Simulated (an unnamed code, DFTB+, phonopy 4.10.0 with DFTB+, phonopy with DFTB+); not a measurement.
# YSe (Fm-3m): a ladder of cost for phonons, part 3 of 3

Wanted: phonons of YSe (Fm-3m) from tight binding beside DFT, with their cost.

unnamed code; DFT PBEsol, scalar-relativistic, plane waves, PAW (first level; the others are named where they enter).

So far, highest frequency (cm⁻¹): step 7 (from forces to phonons, DFTB+ GFN1-xTB) 173; step 11 (cell volume +18.6 %) 152.

**12. The two compared: unnamed-code PBEsol and DFTB+ GFN1-xTB (own cell)**

Modes are paired by rank here, not by symmetry.

Worked out from the results:

* root-mean-square difference: 55.27 cm⁻¹
* largest difference: 80.29 cm⁻¹
* root-mean-square difference on the path: 51.7 cm⁻¹
* largest difference on the path: 82.1 cm⁻¹

The 12 of 21 modes that differ most. Frequencies side by side:

```csv
q (reciprocal lattice),mode,unnamed-code PBEsol (cm⁻¹),DFTB+ GFN1-xTB (own cell) (cm⁻¹)
0 0 0,4,213.7,138.4
0 0 0,5,213.7,138.4
0 0 0,6,213.7,138.4
0 0 0.3333,4,187.8,116.3
0 0 0.3333,5,188.9,116.3
0 0 0.3333,6,188.9,130.7
0 0.3333 0.3333,4,190,129.8
0 0.3333 0.3333,5,210.1,129.8
0 0.3333 0.3333,6,210.1,134
0 0.3333 -0.3333,4,188.2,108
0 0.3333 -0.3333,5,188.6,132
0 0.3333 -0.3333,6,206.6,140.5
```

Lines: unnamed-code PBEsol. Phonon branches along the path, in cm⁻¹:

```csv
point,branch 1,branch 2,branch 3,branch 4,branch 5,branch 6
Γ,0,0,0,214,214,214
halfway,57,57,119,174,212,212
X,36,47,47,209,210,210
halfway,46,58,59,206,207,208
U,61,80,86,196,198,207
K,61,80,86,196,198,207
halfway,62,111,117,182,183,212
Γ,0,0,0,214,214,214
halfway,81,81,100,196,199,199
L,130,132,132,171,171,180
halfway,92,95,125,174,195,197
W,58,58,118,174,208,208
halfway,50,51,82,196,208,210
X,36,47,47,209,210,210
```

The same for DFTB+ GFN1-xTB (own cell):

```csv
point,branch 1,branch 2,branch 3,branch 4,branch 5,branch 6
Γ,0,0,0,138,138,138
X,61,68,68,128,128,152
U,56,78,79,116,132,145
K,56,78,79,116,132,145
Γ,0,0,0,138,138,138
L,88,88,98,98,117,128
W,59,59,96,112,138,138
X,61,68,68,128,128,152
```

The first set of phonon branches as a text plot (rows in cm⁻¹):

```
    210 |**********************************              ********
    201 |   *     **    **        **       **         ***     *
    192 |        *        **     *           **      **      *
    183 |    *  *           **  *              ******       *
    174 |     **             ***                ************
    165 |
    156 |
    147 |
    138 |
    129 |                    **                 *******
    120 |     **              ***             ***  **  *****
    111 |       *           **  *            * *
    103 |    *            ***    *          * *      *      *
     94 |        *        **     **          *        *      *
     85 |                *                 **
     76 |   *     *      *  ***   *       *            *      *
     67 |               * **   *   *       *            **
     58 |  *   *****   * *      ** *     **               ***  *
     49 |     *    ******         * *                        ****
     40 |    *      ***             *   **                     **
     31 | * *                      *    *
     22 |  *                        ***
     13 | *                          **
      4 |*                             *
         Γ           X   K             Γ         L        W     X
```

Differences on the mesh leave out the acoustic modes at Γ and count each listed wavevector once.

The largest difference on the solved modes is 80.3 cm⁻¹, 38 % of the first level's highest frequency, between 210 and 130 cm⁻¹ as paired by rank.

**13. Forces on displaced supercells, DFTB+ GFN2-xTB**

Extended tight binding keeps a minimal basis and fitted matrix elements, to save cost against DFT; its parameters were fitted to molecules.

This step: GFN2-xTB tight binding, periodic (DFTB+ 25.1).

Contents of forces.py:

```python
import os
import numpy as np
from ase.io import read, write
from ase.units import Rydberg
from ase.calculators.dftb import Dftb
from glob import glob

def calculator(label):
    return Dftb(label=label, directory=label, kpts={'size': (4, 4, 4), 'gamma': True}, Hamiltonian_='xTB', Hamiltonian_Method='GFN2-xTB', Hamiltonian_SCCTolerance=1e-8, Hamiltonian_MaxSCCIterations=200, Hamiltonian_Filling='Fermi { Temperature [K] = 1160 }', Hamiltonian_Mixer='Broyden { MixingParameter = 0.1 }')

forces = []
for name in sorted(glob('POSCAR-*')):
    atoms = read(name, format='vasp')
    atoms.calc = calculator(name.replace('POSCAR', 'disp'))
    forces.append(atoms.get_forces())
    print(name, 'energy', round(atoms.get_potential_energy(), 6), 'eV  largest force', round(float(abs(forces[-1]).max()), 5), 'eV/A', flush=True)
np.save('forces.npy', np.array(forces))
```

Contents of POSCAR:

```
Y  Se
 1.0000000000000000
    -2.8444485777673449   -0.0000000000000000    2.8444485777673449
     0.0000000000000000    2.8444485777673449    2.8444485777673449
    -2.8444485777673449    2.8444485777673449    0.0000000000000000
 Y   Se 
   1   1
Direct
  0.5000000000000000  0.5000000000000000  0.5000000000000000
 -0.0000000000000000  0.0000000000000000 -0.0000000000000000
```

Contents of displace.py:

```python
import phonopy
from phonopy.interface.calculator import read_crystal_structure, write_supercells_with_displacements
cell, info = read_crystal_structure('POSCAR', interface_mode='vasp')
ph = phonopy.Phonopy(cell, supercell_matrix=[3, 3, 3], primitive_matrix='P')
ph.generate_displacements(distance=0.03)
write_supercells_with_displacements('vasp', ph.supercell, ph.supercells_with_displacements)
ph.save('phonopy_disp.yaml')
print(len(ph.supercells_with_displacements), 'displaced supercells of', len(ph.supercell), 'atoms')
```

Started as:

```console
$ python displace.py
$ OMP_NUM_THREADS=2 python forces.py
```

The program printed:

```text
POSCAR-001 energy -3352.607004 eV  largest force 0.11706 eV/A
POSCAR-002 energy -3352.607657 eV  largest force 0.09646 eV/A
```

The largest force components lie between 0.096 and 0.12 eV/Å.

**14. From forces to phonons, DFTB+ GFN2-xTB**

Contents of phonons.py:

```python
import numpy as np
import phonopy

ph = phonopy.load('phonopy_disp.yaml', produce_fc=False, is_nac=False)
f = np.load('forces.npy')
ph.forces = f - f.mean(axis=1, keepdims=True)
ph.produce_force_constants()
ph.symmetrize_force_constants()
ph.run_mesh([3, 3, 3], is_gamma_center=True)
m = ph.get_mesh_dict()
for q, w, x in zip(m['qpoints'], m['weights'], m['frequencies']):
    print('q', np.round(q, 4), 'weight', w, 'THz', np.round(x, 3))
ph.run_mesh([15, 15, 15], is_gamma_center=True)
ph.run_thermal_properties(temperatures=[100, 300], cutoff_frequency=0.05)
for t, F, S, C in zip(*ph.thermal_properties.thermal_properties):
    print(f'T {t:.0f} K  F {F:.3f} kJ/mol  S {S:.3f} J/K/mol  Cv {C:.3f} J/K/mol')
```

Started as:

```console
$ python phonons.py
```

The program printed:

```text
<dir> DeprecationWarning: get_mesh_dict() is deprecated. Use the mesh property to access the Mesh result object; its qpoints, weights, frequencies, eigenvectors, and group_velocities attributes replace the dict keys.
  m = ph.get_mesh_dict()
q [0. 0. 0.] weight 1 THz [-0.    -0.    -0.     4.595  4.595  4.595]
q [0.3333 0.     0.    ] weight 8 THz [1.556 2.652 2.652 3.887 4.303 4.303]
q [0.3333 0.3333 0.    ] weight 6 THz [-1.668 -1.668  1.457  5.248  5.565  5.565]
q [-0.3333  0.3333  0.    ] weight 12 THz [1.045 1.843 2.579 5.107 5.486 5.925]
T 100 K  F 2.410 kJ/mol  S 33.681 J/K/mol  Cv 34.034 J/K/mol
T 300 K  F -9.349 kJ/mol  S 77.598 J/K/mol  Cv 43.375 J/K/mol
```

Worked out from the results:

```yaml
share_of_modes_beyond_3i_cm_minus1_on_the_dense_interpolated_mesh: 0.104
lowest_frequency_on_the_path: -59.21 cm⁻¹
highest_optical_zone_centre_mode_no_lo_to_term: 153.3 cm⁻¹
lowest_optical_zone_centre_mode: 153.3 cm⁻¹
lowest_mode_on_the_q_mesh_acoustic_ones_at_the_zone_centre_apart: -55.65 cm⁻¹
```

No LO-TO term; unit eigenvectors of the mass-weighted matrix. Modes at Γ, with each element's share of the kinetic energy:

```csv
mode,frequency (cm⁻¹),symmetry,Y %,Se %
1,0.0,T1u,53,47
2,0.0,T1u,53,47
3,0.0,T1u,53,47
4,153.3,T1u,47,53
5,153.3,T1u,47,53
6,153.3,T1u,47,53
```

Frequencies (cm⁻¹) at each irreducible wavevector; negative means imaginary. Frequencies by wavevector:

```csv
q (fractions),star,mode 1,mode 2,mode 3,mode 4,mode 5,mode 6
0 0 0,1,0,0,0,153.3,153.3,153.3
0.3333 0 0,8,51.91,88.47,88.47,129.7,143.5,143.5
0.3333 0.3333 0,6,-55.65,-55.65,48.61,175.1,185.6,185.6
-0.3333 0.3333 0,12,34.85,61.47,86.04,170.3,183,197.6
```

The thermal lines of the log leave the imaginary modes out and are not taken as results.

The top of the spectrum, reached at another wavevector, goes from 214 cm⁻¹ in the first level to 209 cm⁻¹ in the same cell, which was relaxed with PBEsol and not with GFN2-xTB. An imaginary mode of 56i cm⁻¹ appears.

**15. The two compared: unnamed-code PBEsol and DFTB+ GFN2-xTB**

Modes are paired by rank here, not by symmetry.

Worked out from the results:

```yaml
root_mean_square_difference: 51.3 cm⁻¹
largest_difference: 115.2 cm⁻¹
root_mean_square_difference_on_the_path: 43.4 cm⁻¹
largest_difference_on_the_path: 118.6 cm⁻¹
```

The 12 of 21 modes that differ most. Frequencies side by side:

```csv
q (reciprocal lattice),mode,unnamed-code PBEsol (cm⁻¹),DFTB+ GFN2-xTB (cm⁻¹)
0 0 0,4,213.7,153.3
0 0 0,5,213.7,153.3
0 0 0,6,213.7,153.3
0 0 0.3333,1,104,51.91
0 0 0.3333,4,187.8,129.7
0 0 0.3333,5,188.9,143.5
0 0 0.3333,6,188.9,143.5
0 0.3333 0.3333,1,59.57,-55.65
0 0.3333 0.3333,2,59.57,-55.65
0 0.3333 0.3333,3,91.89,48.61
0 0.3333 -0.3333,1,69.19,34.85
0 0.3333 -0.3333,2,95.43,61.47
```

Lines: unnamed-code PBEsol. Phonon branches along the path, in cm⁻¹:

```csv
point,branch 1,branch 2,branch 3,branch 4,branch 5,branch 6
Γ,0,0,0,214,214,214
halfway,57,57,119,174,212,212
X,36,47,47,209,210,210
halfway,46,58,59,206,207,208
U,61,80,86,196,198,207
K,61,80,86,196,198,207
halfway,62,111,117,182,183,212
Γ,0,0,0,214,214,214
halfway,81,81,100,196,199,199
L,130,132,132,171,171,180
halfway,92,95,125,174,195,197
W,58,58,118,174,208,208
halfway,50,51,82,196,208,210
X,36,47,47,209,210,210
```

The same for DFTB+ GFN2-xTB:

```csv
point,branch 1,branch 2,branch 3,branch 4,branch 5,branch 6
Γ,0,0,0,153,153,153
X,-38,-38,-11,201,201,209
U,37,38,78,183,190,203
K,37,38,78,183,190,203
Γ,0,0,0,153,153,153
L,53,123,123,128,128,141
W,43,43,106,164,202,202
X,-38,-38,-11,201,201,209
```

The first set of phonon branches as a text plot (rows in cm⁻¹):

```
    208 |***********************************           **********
    197 |   *     *      *       **        ***       ***     **
    186 |    *  **        ****  **            ********      *
    174 |     **             ***                ************
    163 |
    151 |
    140 |
    129 |                    ***               ********
    117 |     **            *****             **    *  *****
    106 |    *  *         ***   **           **      *      *
     94 |        *        **     **         **        *      *
     83 |   *            *                 **          *
     72 |         *     ********  **      **           **     *
     60 |      *****   ***      *  *     **              ****  *
     49 |  *  *    ******        ** *                        ****
     38 |   **      ***            **   **                     **
     26 | **                        *** *
     15 | *                          **
      3 |*                             *
     -8 |
    -19 |
    -31 |
    -42 |
    -54 |
         Γ           X   K             Γ         L        W     X
```

Differences on the mesh leave out the acoustic modes at Γ and count each listed wavevector once.

The largest difference on the solved modes is 115.2 cm⁻¹, 54 % of the first level's highest frequency, between 60 and 56i cm⁻¹ as paired by rank.

**16. The ladder**

Results and cost are set side by side.

No LO-TO term in any row. Ladder, by row:

```csv
level,volume (Å³/atom),highest (cm⁻¹),mean of the real modes (cm⁻¹),"deepest imaginary point, path included (cm⁻¹; 0: none)",zero-point energy (eV/cell),CPU time (s)
unnamed-code PBEsol,23.01,214,142.1,0,0.05285,173.9
DFTB+ GFN1-xTB,23.01,172.7,113,-45.3,–,–
DFTB+ GFN1-xTB (own cell),27.31,152.2,99.9,0,0.0371,–
DFTB+ GFN2-xTB,23.01,208.9,122.3,-59.2,–,–
```

The highest mode spans 152.2 to 214.0 cm⁻¹ over the rows.

**17. What came out**

| Property | Result |
| --- | --- |
| space group after relaxation | Fm-3m |
| volume per atom | 23.0 Å³ |
| highest optical zone-centre mode (no LO-TO term) (first level) | 213.7 cm⁻¹ |
| lowest mode on the q mesh (acoustic ones at the zone centre apart) (first level) | 59.6 cm⁻¹ |
| zero-point energy per atom (first level) | 26.4 meV |
| heat capacity at 300 K (first level) | 23.9 J/(mol atoms K) |
| highest frequency, unnamed-code PBEsol | 214 cm⁻¹ |
| highest frequency, DFTB+ GFN1-xTB | 172.7 cm⁻¹ |
| highest frequency, DFTB+ GFN1-xTB (own cell) | 152.2 cm⁻¹ |
| highest frequency, DFTB+ GFN2-xTB | 208.9 cm⁻¹ |

In the first level's cell, DFTB+ GFN2-xTB misses unnamed-code PBEsol by 24 %, and DFTB+ GFN1-xTB, the farthest, misses it by 24 % of its highest frequency (root mean square). Each in its own relaxed cell, DFTB+ GFN1-xTB misses unnamed-code PBEsol by 26 % of its highest frequency (root mean square). With unnamed-code PBEsol, YSe is stable on the wavevectors solved, and its spectrum reaches 214 cm⁻¹. Imaginary modes count as negative numbers here; near zero a small change of the force constants moves a frequency far, so these shares overstate differences in soft modes and another measure could rank the levels otherwise. Where modes are paired by rank, a crossing of modes can hide larger changes than these shares show. On stability, DFTB+ GFN1-xTB and DFTB+ GFN2-xTB disagree with the reference. Fitted and semiempirical models are trusted only near the systems that they were fitted to. These are harmonic frequencies at zero temperature: anharmonic shifts and linewidths and thermal expansion are left out. In a metal the frequencies hang on the k mesh and the smearing, most of all near Kohn anomalies.

[Host names and launcher messages were left out of these logs when they were recorded.]

[Logs are printed without paths, hosts, clocks, repeated set-up lines and the standing remarks that a program may print on its own settings, such as how far it seeks lower states.]

[Hosts, paths, dates, database ids (printed as entryN), source tags and the programs' standing remarks are cut or masked in the printed files.]
